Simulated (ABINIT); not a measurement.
Related calculations, starting from BP (F-43m).

The structure is cubic, space group F-43m (No. 216). The conventional cell has a = 4.538 Å, b = 4.538 Å, c = 4.538 Å, α = 90.00°, β = 90.00°, γ = 90.00°. B has 4 P at 1.97 Å nearest. Nearest to P lie 4 B at 1.97 Å. Farther neighbours are not listed.

```
B P
1.0
     0.00000    2.26900    2.26900
     2.26900    0.00000    2.26900
     2.26900    2.26900    0.00000
B P
1 1
Direct
  0.00000 0.00000 0.00000
  0.25000 0.25000 0.25000
```

The cell and positions come from the Crystallography Open Database and are kept as given unless a step says otherwise.

One G0W0 run on PBE (6×6×6 mesh, 132 bands, screening to 244.9 eV, Godby-Needs plasmon pole) corrected all points of the mesh. The rows give the highest filled level at some of them and its correction, each set counted from its own valence top. Program: ABINIT 10.8.3.

```
               k point  PBE level (eV)  correction (eV)
(-0.333, 0.500, 0.167)          -5.173           -0.175
 (0.333, 0.333, 0.000)          -3.489           -0.148
(-0.333, 0.333, 0.000)          -3.054           -0.136
 (0.333, 0.167, 0.000)          -2.525           -0.107
 (0.500, 0.000, 0.000)          -1.757           -0.093
 (0.333, 0.000, 0.000)          -1.468           -0.070
 (0.167, 0.000, 0.000)         -0.6641           -0.018
```

**Question.** Fit the values against the PBE level by a straight line and predict the withheld point, (-0.333, 0.333, 0.167) (PBE level = -3.972). How good is the prediction?

Least squares: the means are x = -2.59 and y = -0.107 eV; Σ(x − x̄)(y − ȳ) = 0.4492 and Σ(x − x̄)² = 13.36, so the slope is 0.03361.

correction: -0.020 +0.0336 x eV, with an r.m.s. residual of 0.014 eV. It predicts -0.153 eV; the run gave -0.145 eV, a miss of +0.008 eV, 5 % of the range of the series. The prediction is good.

A rigid shift has slope zero. Here the highest filled band is stretched by 3.4 %, and over these points the correction spans 0.16 eV.

Limits: not at the basis limit.

Measured cost of this study's runs, whether or not they are used above (ABINIT, PBE, BP, 2 atoms, cutoff 34 Ha), all on 4 MPI ranks of Arm Neoverse V1, shared host:

| run | k-mesh | bands | screening cutoff | frequencies | wall time |
| --- | --- | --- | --- | --- | --- |
| SCF | 8×8×8 | – | – | – | 4.1 s |
| states at fixed density | 6×6×6 | 140 | – | – | 15 s |
| screening | 6×6×6 | 132 | 9 Ha | plasmon pole | 58 s |
| G0W0 self-energy | 6×6×6 | 132 | 9 Ha | plasmon pole | 9.4 min |

Each time is that of one step. Some steps read the files of earlier runs, which need not all be listed here.

[Paths, hosts, dates, memory and timing lines, banners, echoed tables and standing remarks are left out of the program output.]

[Logs are printed without paths, hosts, clocks, repeated set-up lines and the standing remarks that a program may print on its own settings, such as how far it seeks lower states.]

[Runs of the session that timed out or met a known fault of the program may be left out.]

[Hosts, paths, dates, database ids (printed as entryN), source tags and the programs' standing remarks are cut or masked in the printed files.]

[G0W0 gaps are taken among the corrected bands and points alone; a level outside them can change the order at an edge.]

[Where the unnamed code stands beside ABINIT at settings called matched, ABINIT's density can come from a denser mesh and the files from another edition; pairs whose starting gaps differed by over 0.03 eV were left out, so agreement reads better than it is.]
